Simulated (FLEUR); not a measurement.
# Magnetic state of Al3V from several starts, part 2 of 2

Wanted: the moments of Al3V and the energy of each order that was tried.

FLEUR MaX-R8.1; PBE; all-electron FLAPW, Dirac cores, scalar-relativistic bands. The settings are cheaper than careful work needs.

So far. Step 4 (Order 3, typed as antiferro q=(1/2,1/2,1/2) +-): It lies 12.0 meV a seeded atom under the first start, and its largest moment is 0.766 μB against 1.07 μB. Step 5 (Run 4 (antiferro q=(0,0,1/2) +-)): It lies 9.07 meV a seeded atom under the first start.

**6. Start 5: no spin polarisation**

Without spin polarisation no moment can form, so the difference from the other runs is what forming moments gains.

The k list default-1 (kpts.xml, not shown) is a Γ-centred 8×8×8 mesh.

Input file inp.xml:

```
<?xml version="1.0" encoding="UTF-8" standalone="no"?>
<fleurInput fleurInputVersion="0.39">
   <comment>
      Al3V
   </comment>
   <calculationSetup>
      <cutoffs Kmax="2.52" Gmax="7.6" GmaxXC="7.6" numbands="0"/>
      <scfLoop itmax="90" minDistance="0.00002" maxIterBroyd="15" imix="Anderson" alpha="0.05" precondParam="0.0" spinf="2.0" sdNocoIR="T"/>
      <coreElectrons ctail="T" frcor="F" kcrel="0" coretail_lmax="0"/>
      <xcFunctional name="pbe" relativisticCorrections="F"/>
      <magnetism jspins="1"/>
      <soc l_soc="F" theta="0.0" phi="0.0" spav="F"/>
      <expertModes spex="0" secvar="F"/>
      <geometryOptimization l_f="F" forcealpha="1.0" forcemix="BFGS" epsdisp="0.00001" epsforce="0.00001"/>
      <ldaU l_linMix="F" mixParam="0.05" spinf="1.0"/>
   </calculationSetup>
   <cell>
      <bzIntegration valenceElectrons="22.0" mode="hist" fermiSmearingEnergy="0.00293995">
         <kPointListSelection listName="default-1"/>
         <xi:include xmlns:xi="http://www.w3.org/2001/XInclude" href="kpts.xml"> </xi:include>
      </bzIntegration>
      <xi:include xmlns:xi="http://www.w3.org/2001/XInclude" href="sym.xml"> </xi:include>
      <bulkLattice scale="1.0">
         <bravaisMatrix>
            <row-1>    7.3800457001588589     0.0000000000000000     0.0000000000000000</row-1>
            <row-2>    0.0000000000000000     7.3800457001588589     0.0000000000000000</row-2>
            <row-3>    0.0000000000000000     0.0000000000000000     7.3800457001588589</row-3>
         </bravaisMatrix>
      </bulkLattice>
   </cell>
   <atomSpecies>
      <species name="Aluminum (Al)" element="Al" atomicNumber="13">
         <mtSphere radius="2.54" gridPoints="839" logIncrement="0.014"/>
         <atomicCutoffs lmax="10" lnonsphr="8"/>
         <electronConfig flipSpins="F">
            <coreConfig>(1s1/2) (2s1/2) (2p1/2) (2p3/2)</coreConfig>
            <valenceConfig>(3s1/2) (3p1/2) (3p3/2)</valenceConfig>
            <stateOccupation state="(3p1/2)" spinUp="0.166667" spinDown="0.166667"/>
            <stateOccupation state="(3p3/2)" spinUp="0.333333" spinDown="0.333333"/>
         </electronConfig>
         <energyParameters s="3" p="3" d="3" f="4"/>
      </species>
      <species name="Vanadium (V)" element="V" atomicNumber="23">
         <mtSphere radius="2.54" gridPoints="839" logIncrement="0.014"/>
         <atomicCutoffs lmax="10" lnonsphr="8"/>
         <electronConfig flipSpins="F">
            <coreConfig>(1s1/2) (2s1/2) (2p1/2) (2p3/2)</coreConfig>
            <valenceConfig>(3s1/2) (3p1/2) (3p3/2) (4s1/2) (3d3/2) (3d5/2)</valenceConfig>
            <stateOccupation state="(3d3/2)" spinUp="0.600000" spinDown="0.600000"/>
            <stateOccupation state="(3d5/2)" spinUp="0.900000" spinDown="0.900000"/>
         </electronConfig>
         <energyParameters s="4" p="4" d="3" f="4"/>
         <lo type="SCLO" l="0" n="3" eDeriv="0"/>
         <lo type="SCLO" l="1" n="3" eDeriv="0"/>
      </species>
   </atomSpecies>
   <atomGroups>
      <atomGroup species="Aluminum (Al)">
         <relPos label="                   1">1.000/2.000 1.000/2.000 .0000000000</relPos>
         <relPos label="                   2">1.000/2.000 .0000000000 1.000/2.000</relPos>
         <relPos label="                   3">.0000000000 1.000/2.000 1.000/2.000</relPos>
         <force calculate="T" relaxXYZ="TTT"/>
      </atomGroup>
      <atomGroup species="Vanadium (V)">
         <relPos label="                   4">.0000000000 .0000000000 .0000000000</relPos>
         <force calculate="T" relaxXYZ="TTT"/>
      </atomGroup>
   </atomGroups>
   <output dos="F" band="F" slice="F">
      <bandDOS minEnergy="-.5*Htr" maxEnergy="0.5*Htr" sigma="0.015" storeEVData="T"/>
      <plotting iplot="0" polar="F">
         <plot TwoD="T" vec1="  1.0  0.0  0.0" vec2="  0.0  1.0  0.0" vec3="  0.0  0.0  1.0" zero="  0.0  0.0  0.0" file="plot"/>
      </plotting>
      <moessbauerParams electricFieldGradient="F" isomerShift="F" coreHyperfine="F" valenceHyperfine="F"/>
   </output>
</fleurInput>
```

Input file crystal.txt:

```
Al3V
&input film=F cartesian=F /
3.90535200000  0.00000000000  0.00000000000
0.00000000000  3.90535200000  0.00000000000
0.00000000000  0.00000000000  3.90535200000
1.8897261246
1.0 1.0 1.0

4
13 0.50000000000  0.50000000000  0.00000000000
13 0.50000000000  0.00000000000  0.50000000000
13 0.00000000000  0.50000000000  0.50000000000
23 0.00000000000  0.00000000000  0.00000000000

&kpt div1=8 div2=8 div3=8 gamma=T /
```

Launch:

```sh
$ OMP_NUM_THREADS=1 inpgen -f crystal.txt > inpgen.log  # inp.xml is then edited as shown
$ OMP_NUM_THREADS=1 mpirun -n 4 fleur_MPI > fleur.log
```

It took 6.8 s on 4 MPI ranks of Arm Neoverse V1, shared host; peak memory 0.2 GiB.

Read from the output:

```
free energy                                                       : -45654.7766 eV
program's band gap on this mesh (in a metal only a level spacing) : 0.03423 eV
final state                                                       : non-magnetic (no spin polarisation)
```

It lies 9.07 meV a seeded atom under the first start.

**7. The states side by side**

Free energies are divided by the number of seeded atoms, so that cells of unlike size compare. Wavevectors q in the names are fractions of the primitive cell's reciprocal vectors.

Orders:

```tsv
start	final state	typed order kept	energy over the lowest (meV a seeded atom)	largest sphere moment (μB)	net moment (μB a primitive cell)	mesh matched	CPU time (s)
ferro +	ferromagnetic	yes	11.95	1.066	1.159	yes	79.07
antiferro q=(0,1/2,1/2) +-	non-magnetic	no	2.883	0	0	yes	838.3
antiferro q=(1/2,1/2,1/2) +-	antiferromagnetic	yes	0	0.7657	0	yes	327.5
antiferro q=(0,0,1/2) +-	non-magnetic	no	2.882	0	0	yes	578.9
no spin polarisation	non-magnetic	-	2.882	0	0	yes	27.13
```

**8. Results**

- lowest state found: antiferromagnetic (typed antiferro q=(1/2,1/2,1/2) +-)
- largest site spin moment: 0.766 μB
- next finished state: non-magnetic, 2.88 meV a seeded atom higher
- energy gained by spin polarisation: 2.88 meV a seeded atom

The lowest state found is antiferromagnetic, reached from the start antiferro q=(1/2,1/2,1/2) +-, with moments up to 0.766 μB. The two lowest states lie so close that the mesh, the functional or spin–orbit coupling could swap them. Spin polarisation gains little, as in a weak itinerant magnet. 2 starts left the typed pattern (a sign turned, or a seeded moment died or shrank under 0.15 μB), so such an energy belongs to the state reached, not the one typed. Only 5 starts were tried; other patterns of signs, canted and longer-period orders were not.

[Logs and program files are shortened in this print: banners, set-up blocks, solver, clock and traceback lines can be left out without a mark of their own.]

[Logs are printed without paths, hosts, clocks, repeated set-up lines and the standing remarks that a program may print on its own settings, such as how far it seeks lower states.]

[Hosts, paths, dates, database ids (printed as entryN), source tags and the programs' standing remarks are cut or masked in the printed files.]

[Where a cell is said to come from a database of computed structures, the database is the Materials Project.]
